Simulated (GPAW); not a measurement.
**AgI (Iodargyrite): what the settings do to the optical spectrum**

Aim: to see which settings the spectrum of AgI (Iodargyrite) depends on, and what each costs. The cell comes from an older database entry, whose edges can differ from later determinations, mostly by under a per cent.

Calculated with GPAW 26.7.0; DFT, PBE, plane-wave PAW (GPAW data sets), scalar-relativistic, RPA, optical limit.

Report form: the programs' logs are mostly left out.

The database entry behind the starting cell is an old determination (1935), so it need not match the best structure at ambient conditions.

## 1. Starting point

Symmetry: P6_3mc, No. 186, hexagonal system. Conventional cell: a = 4.590 Å, b = 4.590 Å, c = 7.520 Å, α = 90.00°, β = 90.00°, γ = 120.00°. Nearest to I lie 4 Ag at 2.78 to 2.82 Å. Nearest to Ag lie 4 I at 2.78 to 2.82 Å. Farther neighbours and most contacts between anions are not listed.

## 2. Ground state

The self-consistent density comes first; it also tells whether there is a gap, which decides the occupations and the need for a Drude term.

This step: DFT, PBE, plane-wave PAW (GPAW data sets), scalar-relativistic, ground state (GPAW 26.7.0).

File gs.py:

```python
from ase import Atoms
from ase.dft.bandgap import bandgap
from gpaw import GPAW, PW, FermiDirac

atoms = Atoms(['I', 'I', 'Ag', 'Ag'],
              cell=[[4.590000000000, 0.000000000000, 0.000000000000],
                    [-2.295000000000, 3.975056603400, 0.000000000000],
                    [0.000000000000, 0.000000000000, 7.520000000000]],
              scaled_positions=[[0.333333333300, 0.666666666700, 0.500000000000],
                                [0.666666666700, 0.333333333300, 0.000000000000],
                                [0.333333333300, 0.666666666700, 0.130000000000],
                                [0.666666666700, 0.333333333300, 0.630000000000]],
              pbc=[True, True, True])
atoms.calc = GPAW(mode=PW(500), xc='PBE', kpts={'size': (6, 6, 3), 'gamma': True},
                  occupations=FermiDirac(0.05), maxiter=150, txt='gs.txt')
print('energy (eV)', atoms.get_potential_energy())
print('Fermi level (eV)', atoms.calc.get_fermi_level())
print('valence electrons', atoms.calc.get_number_of_electrons())
print('gap (eV)', bandgap(atoms.calc, output=None)[0])
print('direct gap (eV)', bandgap(atoms.calc, direct=True, output=None)[0])
atoms.calc.write('gs.gpw')
```

On the command line:

```console
> OMP_NUM_THREADS=1 python gs.py
```

It took 30 s on 1 thread of Arm Neoverse V1, shared host; peak memory 0.2 GiB.

Numbers from this step:

```
energy                 : -9.712 eV
Fermi energy           : 3.729 eV
gap on the k-mesh      : 1.374 eV
direct gap on the mesh : 1.374 eV
electrons              : 48
```

There is a gap, 1.37 eV on this mesh (points off the mesh can give less), so no carriers' term is needed.

## 3. Bands for the response

At the fixed density, many empty bands are solved on the mesh of the response, since the spectrum sums over them.

This step: DFT, PBE, plane-wave PAW (GPAW data sets), scalar-relativistic, bands at fixed density (GPAW 26.7.0).

File nscf.py:

```python
from ase.dft.bandgap import bandgap
from gpaw import GPAW, FermiDirac

calc = GPAW('gs.gpw').fixed_density(kpts={'size': (9, 9, 4), 'gamma': True}, nbands=126, convergence={'bands': 120},
                                    occupations=FermiDirac(0.001), txt='nscf.txt')
print('gap (eV)', bandgap(calc, output=None)[0])
print('direct gap (eV)', bandgap(calc, direct=True, output=None)[0])
print('top band over the Fermi level (eV)', min(calc.get_eigenvalues(kpt=k)[119] for k in range(len(calc.get_ibz_k_points()))) - calc.get_fermi_level())
calc.write('full.gpw', mode='all')
```

On the command line:

```console
> OMP_NUM_THREADS=1 python nscf.py
```

The job ended after 13 min (1 thread; peak memory 0.52 GiB).

## 4. Dielectric function, RPA

Local fields let the induced charge screen the field inside the cell, which as a rule lowers ε, most along directions where the density is uneven.

This step: DFT, PBE, plane-wave PAW (GPAW data sets), scalar-relativistic, RPA, optical limit (GPAW 26.7.0).

File df.py:

```python
from gpaw.response.df import DielectricFunction

df = DielectricFunction('full.gpw', frequencies={'type': 'nonlinear', 'domega0': 0.03, 'omega2': 8},
                        ecut=50,
                        eta=0.15,
                        nbands=120,
                        txt='df.txt')
for direction in ['x', 'z']:
    df.get_dielectric_function(xc='RPA', direction=direction, filename=f'df_{direction}.csv')
```

On the command line:

```console
> OMP_NUM_THREADS=1 python df.py
```

Wall time 1.8 min (1 thread); peak memory 0.57 GiB.

Read-outs, printed or worked out from the files:

* electronic dielectric constant ε∞, mean over x, y and z (by symmetry where fewer were run): 4.935
* main peak of Im epsilon, first axis: 6.094 eV

The Im ε has structure finer than the step of the table below, so its rows give means over 0.5 eV, whole bins alone (the curve runs from 0 to 14.0 eV). Peaks (eV: height): E ∥ x 4.70: 4.28, 6.07: 5.43; E ∥ z 1.99: 2.08, 3.85: 4.60, 4.93: 6.24, 6.23: 6.16, 7.21: 4.89.

Values under the direct gap are tails of Lorentzian lines. Table of Im ε by photon energy; means over each step:

| photon energy (eV) | E ∥ x | E ∥ z |
| --- | --- | --- |
| 0.5 | 0.0467 | 0.0511 |
| 1.0 | 0.201 | 0.203 |
| 1.5 | 0.596 | 0.723 |
| 2.0 | 1.02 | 1.41 |
| 2.5 | 1.42 | 1.18 |
| 3.0 | 1.64 | 1.72 |
| 3.5 | 2.70 | 2.64 |
| 4.0 | 3.71 | 4.10 |
| 4.5 | 4.01 | 4.70 |
| 5.0 | 3.73 | 4.92 |
| 5.5 | 3.89 | 3.28 |
| 6.0 | 4.99 | 5.06 |
| 6.5 | 4.52 | 4.59 |
| 7.0 | 4.50 | 4.55 |
| 7.5 | 4.27 | 4.37 |
| 8.0 | 3.93 | 3.98 |
| 8.5 | 2.91 | 2.87 |
| 9.0 | 2.64 | 2.77 |
| 9.5 | 2.11 | 2.35 |
| 10.0 | 1.78 | 1.72 |
| 10.5 | 1.63 | 1.68 |
| 11.0 | 1.35 | 1.19 |
| 11.5 | 1.24 | 1.09 |
| 12.0 | 0.991 | 0.955 |
| 12.5 | 0.886 | 0.901 |
| 13.0 | 0.839 | 0.875 |
| 13.5 | 0.762 | 0.737 |

## 5. Scissors of 0.4 eV

The gap is opened by hand; the transitions move up and the static response falls.

df.py: that of step 4 with these lines changed.

```diff
@@ -6,2 +6,3 @@
                         nbands=120,
+                        eshift=0.4,
                         txt='df.txt')
```

On the command line:

```console
> OMP_NUM_THREADS=1 python df.py
```

Wall time 1.9 min (1 thread); peak memory 0.57 GiB.

Numbers from this step:

```
electronic dielectric constant ε∞, mean over x, y and z (by symmetry where fewer were run) : 4.634
main peak of Im epsilon, first axis                                                        : 6.495 eV
```

The runs together, line E ∥ x. The Im ε, E ∥ x by photon energy; read off at these points:

| photon energy (eV) | base run | scissors of 0.4 eV |
| --- | --- | --- |
| 0.00 | 0 | 0 |
| 0.50 | 0.0447 | 0.0272 |
| 1.00 | 0.162 | 0.0698 |
| 1.50 | 0.583 | 0.245 |
| 2.00 | 1.14 | 0.482 |
| 2.50 | 1.45 | 1.11 |
| 2.62 | 1.86 | 1.05 |
| 3.00 | 1.45 | 1.84 |
| 3.50 | 2.66 | 1.71 |
| 4.00 | 3.66 | 2.93 |
| 4.50 | 4.06 | 3.58 |
| 4.70 | 4.28 | 3.73 |
| 5.00 | 3.65 | 4.18 |
| 5.50 | 3.84 | 3.54 |
| 6.00 | 5.21 | 4.05 |
| 6.07 | 5.42 | 4.16 |
| 6.50 | 4.61 | 5.44 |
| 7.00 | 4.58 | 4.46 |
| 7.50 | 4.23 | 4.64 |
| 8.00 | 3.98 | 4.31 |
| 8.50 | 2.82 | 3.74 |
| 9.00 | 2.74 | 2.66 |
| 9.50 | 2.10 | 2.73 |
| 10.00 | 1.78 | 1.90 |
| 10.50 | 1.66 | 1.80 |
| 11.00 | 1.33 | 1.59 |
| 11.50 | 1.27 | 1.35 |
| 12.00 | 0.974 | 1.22 |
| 12.50 | 0.874 | 0.963 |
| 13.00 | 0.830 | 0.863 |
| 13.50 | 0.768 | 0.848 |

ε∞ goes from 4.93 to 4.63 and the main peak goes from 6.09 to 6.49 eV, at about the same cost with the bands' step included (this step alone took 1.9 min, against 1.8 min).

## 6. Scissors of 0.8 eV

A scissors shift moves all empty bands up rigidly, as a cheap stand-in for the quasiparticle correction.

df.py: that of step 5 with these lines changed.

```diff
@@ -6,3 +6,3 @@
                         nbands=120,
-                        eshift=0.4,
+                        eshift=0.8,
                         txt='df.txt')
```

On the command line:

```console
> OMP_NUM_THREADS=1 python df.py
```

The job ended after 1.9 min (1 thread; peak memory 0.57 GiB).

Read-outs, printed or worked out from the files:

```
electronic dielectric constant ε∞, mean over x, y and z (by symmetry where fewer were run) : 4.389
main peak of Im epsilon, first axis                                                        : 6.895 eV
```

The runs together, line E ∥ x. The Im ε, E ∥ x by photon energy; read off at these points:

| photon energy (eV) | base run | scissors of 0.8 eV |
| --- | --- | --- |
| 0.00 | 0 | 0 |
| 0.50 | 0.0447 | 0.0188 |
| 1.00 | 0.162 | 0.0433 |
| 1.50 | 0.583 | 0.0914 |
| 2.00 | 1.14 | 0.395 |
| 2.50 | 1.45 | 0.534 |
| 2.62 | 1.86 | 0.818 |
| 3.00 | 1.45 | 1.07 |
| 3.50 | 2.66 | 1.80 |
| 4.00 | 3.66 | 2.04 |
| 4.50 | 4.06 | 3.22 |
| 4.70 | 4.28 | 3.96 |
| 5.00 | 3.65 | 3.80 |
| 5.50 | 3.84 | 4.27 |
| 6.00 | 5.21 | 3.60 |
| 6.07 | 5.42 | 3.62 |
| 6.50 | 4.61 | 4.23 |
| 6.87 | 4.39 | 5.43 |
| 7.00 | 4.58 | 5.17 |
| 7.50 | 4.23 | 4.36 |
| 8.00 | 3.98 | 4.54 |
| 8.50 | 2.82 | 4.29 |
| 9.00 | 2.74 | 3.54 |
| 9.50 | 2.10 | 2.61 |
| 10.00 | 1.78 | 2.61 |
| 10.50 | 1.66 | 1.82 |
| 11.00 | 1.33 | 1.78 |
| 11.50 | 1.27 | 1.52 |
| 12.00 | 0.974 | 1.34 |
| 12.50 | 0.874 | 1.14 |
| 13.00 | 0.830 | 0.956 |
| 13.50 | 0.768 | 0.870 |

ε∞ goes from 4.93 to 4.39 and the main peak goes from 6.09 to 6.89 eV, at about the same cost with the bands' step included (this step alone took 1.9 min, against 1.8 min).

## 7. Scissors of 1.2 eV

df.py: that of step 6 with these lines changed.

```diff
@@ -6,3 +6,3 @@
                         nbands=120,
-                        eshift=0.8,
+                        eshift=1.2,
                         txt='df.txt')
```

On the command line:

```console
> OMP_NUM_THREADS=1 python df.py
```

Run time: 1.9 min. Hardware: 1 thread; peak memory 0.57 GiB.

This step gave:

```
electronic dielectric constant ε∞, mean over x, y and z (by symmetry where fewer were run) : 4.183
main peak of Im epsilon, first axis                                                        : 7.293 eV
```

The runs together, line E ∥ x. The Im ε, E ∥ x by photon energy; read off at these points:

| photon energy (eV) | base run | scissors of 1.2 eV |
| --- | --- | --- |
| 0.000 | 0 | 0 |
| 0.250 | 0.0204 | 0.00681 |
| 0.500 | 0.0447 | 0.0139 |
| 0.750 | 0.0815 | 0.0217 |
| 1.000 | 0.162 | 0.0306 |
| 1.250 | 0.497 | 0.0415 |
| 1.500 | 0.583 | 0.0558 |
| 1.750 | 0.609 | 0.0770 |
| 2.000 | 1.14 | 0.115 |
| 2.250 | 1.01 | 0.214 |
| 2.500 | 1.45 | 0.654 |
| 2.624 | 1.87 | 0.752 |
| 2.750 | 1.66 | 0.525 |
| 3.000 | 1.45 | 0.757 |
| 3.250 | 2.17 | 1.12 |
| 3.500 | 2.66 | 0.991 |
| 3.750 | 3.39 | 1.69 |
| 4.000 | 3.66 | 1.56 |
| 4.250 | 3.79 | 1.57 |
| 4.500 | 4.06 | 2.28 |
| 4.700 | 4.28 | 2.67 |
| 4.750 | 4.18 | 2.80 |
| 5.000 | 3.65 | 3.65 |
| 5.250 | 3.60 | 3.56 |
| 5.500 | 3.84 | 3.76 |
| 5.750 | 4.33 | 4.12 |
| 6.000 | 5.21 | 4.04 |
| 6.073 | 5.43 | 3.89 |
| 6.250 | 4.91 | 3.58 |
| 6.500 | 4.61 | 3.64 |
| 6.750 | 4.36 | 3.96 |
| 7.000 | 4.58 | 4.47 |
| 7.250 | 4.42 | 5.39 |
| 7.500 | 4.23 | 4.69 |
| 7.750 | 4.25 | 4.57 |
| 8.000 | 3.98 | 4.39 |
| 8.250 | 3.43 | 4.64 |
| 8.500 | 2.82 | 4.36 |
| 8.750 | 2.56 | 4.32 |
| 9.000 | 2.74 | 4.29 |
| 9.250 | 2.51 | 3.89 |
| 9.500 | 2.10 | 3.40 |
| 9.750 | 1.78 | 2.74 |
| 10.000 | 1.78 | 2.60 |
| 10.250 | 1.75 | 2.79 |
| 10.500 | 1.66 | 2.49 |
| 10.750 | 1.46 | 2.02 |
| 11.000 | 1.33 | 1.80 |
| 11.250 | 1.31 | 1.81 |
| 11.500 | 1.27 | 1.75 |
| 11.750 | 1.10 | 1.65 |
| 12.000 | 0.974 | 1.44 |
| 12.250 | 0.939 | 1.36 |
| 12.500 | 0.874 | 1.32 |
| 12.750 | 0.857 | 1.27 |
| 13.000 | 0.830 | 1.08 |
| 13.250 | 0.826 | 0.979 |
| 13.500 | 0.768 | 0.945 |
| 13.750 | 0.702 | 0.879 |

ε∞ goes from 4.93 to 4.18 and the main peak goes from 6.09 to 7.29 eV, at about the same cost with the bands' step included (this step alone took 1.9 min, against 1.8 min).

## 8. Scissors of 1.6 eV

df.py: that of step 7 with these lines changed.

```diff
@@ -6,3 +6,3 @@
                         nbands=120,
-                        eshift=1.2,
+                        eshift=1.6,
                         txt='df.txt')
```

On the command line:

```console
> OMP_NUM_THREADS=1 python df.py
```

The job ended after 1.8 min (1 thread; peak memory 0.57 GiB).

Read-outs, printed or worked out from the files:

| Item | Value |
| --- | --- |
| electronic dielectric constant ε∞, mean over x, y and z (by symmetry where fewer were run) | 4.004 |
| main peak of Im epsilon, first axis | 7.694 eV |

The runs together, line E ∥ x. The Im ε, E ∥ x by photon energy; read off at these points:

| photon energy (eV) | base run | scissors of 1.6 eV |
| --- | --- | --- |
| 0.00 | 0 | 0 |
| 0.50 | 0.0447 | 0.0108 |
| 1.00 | 0.162 | 0.0231 |
| 1.50 | 0.583 | 0.0396 |
| 2.00 | 1.14 | 0.0671 |
| 2.50 | 1.45 | 0.145 |
| 2.62 | 1.86 | 0.197 |
| 3.00 | 1.45 | 0.780 |
| 3.50 | 2.66 | 1.09 |
| 4.00 | 3.66 | 1.08 |
| 4.50 | 4.06 | 1.44 |
| 4.70 | 4.28 | 1.72 |
| 5.00 | 3.65 | 2.44 |
| 5.50 | 3.84 | 3.95 |
| 6.00 | 5.21 | 3.86 |
| 6.07 | 5.42 | 4.04 |
| 6.50 | 4.61 | 3.86 |
| 7.00 | 4.58 | 3.74 |
| 7.50 | 4.23 | 4.77 |
| 7.67 | 4.28 | 5.44 |
| 8.00 | 3.98 | 4.56 |
| 8.50 | 2.82 | 4.46 |
| 9.00 | 2.74 | 4.25 |
| 9.50 | 2.10 | 4.26 |
| 10.00 | 1.78 | 3.20 |
| 10.50 | 1.66 | 2.67 |
| 11.00 | 1.33 | 2.36 |
| 11.50 | 1.27 | 1.81 |
| 12.00 | 0.974 | 1.73 |
| 12.50 | 0.874 | 1.37 |
| 13.00 | 0.830 | 1.32 |
| 13.50 | 0.768 | 1.03 |

ε∞ goes from 4.93 to 4.00 and the main peak goes from 6.09 to 7.69 eV, at about the same cost with the bands' step included (this step alone took 1.8 min, against 1.8 min).

## 9. Scissors of 2 eV

df.py: that of step 8 with these lines changed.

```diff
@@ -6,3 +6,3 @@
                         nbands=120,
-                        eshift=1.6,
+                        eshift=2.0,
                         txt='df.txt')
```

On the command line:

```console
> OMP_NUM_THREADS=1 python df.py
```

It took 1.9 min on 1 thread; peak memory 0.57 GiB.

This step gave:

```
electronic dielectric constant ε∞, mean over x, y and z (by symmetry where fewer were run) : 3.849
main peak of Im epsilon, first axis                                                        : 8.097 eV
```

The runs together, line E ∥ x. Table of Im ε, E ∥ x by photon energy; read off at these points:

| photon energy (eV) | base run | scissors of 2 eV |
| --- | --- | --- |
| 0.00 | 0 | 0 |
| 0.50 | 0.0447 | 0.00861 |
| 1.00 | 0.162 | 0.0182 |
| 1.50 | 0.583 | 0.0301 |
| 2.00 | 1.14 | 0.0472 |
| 2.50 | 1.45 | 0.0786 |
| 2.62 | 1.86 | 0.0915 |
| 3.00 | 1.45 | 0.189 |
| 3.50 | 2.66 | 0.604 |
| 4.00 | 3.66 | 1.16 |
| 4.50 | 4.06 | 1.46 |
| 4.70 | 4.28 | 1.81 |
| 5.00 | 3.65 | 1.47 |
| 5.50 | 3.84 | 2.68 |
| 6.00 | 5.21 | 3.68 |
| 6.07 | 5.42 | 3.55 |
| 6.50 | 4.61 | 4.08 |
| 7.00 | 4.58 | 3.68 |
| 7.50 | 4.23 | 3.86 |
| 8.00 | 3.98 | 5.23 |
| 8.09 | 3.74 | 5.46 |
| 8.50 | 2.82 | 4.63 |
| 9.00 | 2.74 | 4.61 |
| 9.50 | 2.10 | 4.28 |
| 10.00 | 1.78 | 4.05 |
| 10.50 | 1.66 | 2.89 |
| 11.00 | 1.33 | 2.79 |
| 11.50 | 1.27 | 2.15 |
| 12.00 | 0.974 | 1.83 |
| 12.50 | 0.874 | 1.70 |
| 13.00 | 0.830 | 1.36 |
| 13.50 | 0.768 | 1.30 |

ε∞ goes from 4.93 to 3.85 and the main peak goes from 6.09 to 8.10 eV, at about the same cost with the bands' step included (this step alone took 1.9 min, against 1.8 min).

## 10. The ladder

Times include the step that made the bands; memory is that of the last step alone.

Times are for 1 thread of Arm Neoverse V1, shared host. Results by setting:

| no. | run | electronic dielectric constant ε∞, mean over x, y and z (by symmetry where fewer were run) | main peak of Im epsilon, first axis (eV) | time | memory (GiB) |
| --- | --- | --- | --- | --- | --- |
| 1 | dielectric function, RPA | 4.935 | 6.094 | 15 min | 0.57 |
| 2 | scissors of 0.4 eV | 4.634 | 6.495 | 15 min | 0.57 |
| 3 | scissors of 0.8 eV | 4.389 | 6.895 | 15 min | 0.57 |
| 4 | scissors of 1.2 eV | 4.183 | 7.293 | 15 min | 0.57 |
| 5 | scissors of 1.6 eV | 4.004 | 7.694 | 15 min | 0.57 |
| 6 | scissors of 2 eV | 3.849 | 8.097 | 15 min | 0.57 |

## 11. Outcome

```yaml
electronic_dielectric_constant_eps_infinity_mean_over_x_y_and_z_by_symmetry_where_fewer_were_run_rpa: 4.93
main_peak_of_im_epsilon_first_axis: 6.09 eV
```

**Reading.** ε∞ moves most in “scissors of 2 eV” (-22 %), “scissors of 1.6 eV” (-19 %) and “scissors of 1.2 eV” (-15 %). On the mesh the gap is 1.37 eV and the least direct gap 1.37 eV. Across the runs of step 10 the electronic dielectric constant ε∞, mean over x, y and z (by symmetry where fewer were run) runs from 3.85 (scissors of 2 eV) to 4.93 (dielectric function, RPA). Excitons and phonon-assisted transitions are missing; PBE gaps are as a rule too small, which pulls the onset down and ε∞ up. Spin-orbit coupling is left out although heavy atoms are present. The sum runs over mesh points, so small or evenly spaced maxima can still be ripples of the mesh. In this version of GPAW the matrix elements of the optical limit are incomplete, which can lower ε − 1 by up to a tenth where first-row anions or d states rule, and shift it by more in d metals.

[Machine, clock and banner lines and Python warnings are left out of the logs.]

[Logs are printed without paths, hosts, clocks, repeated set-up lines and the standing remarks that a program may print on its own settings, such as how far it seeks lower states.]

[Hosts, paths, dates, database ids (printed as entryN), source tags and the programs' standing remarks are cut or masked in the printed files.]
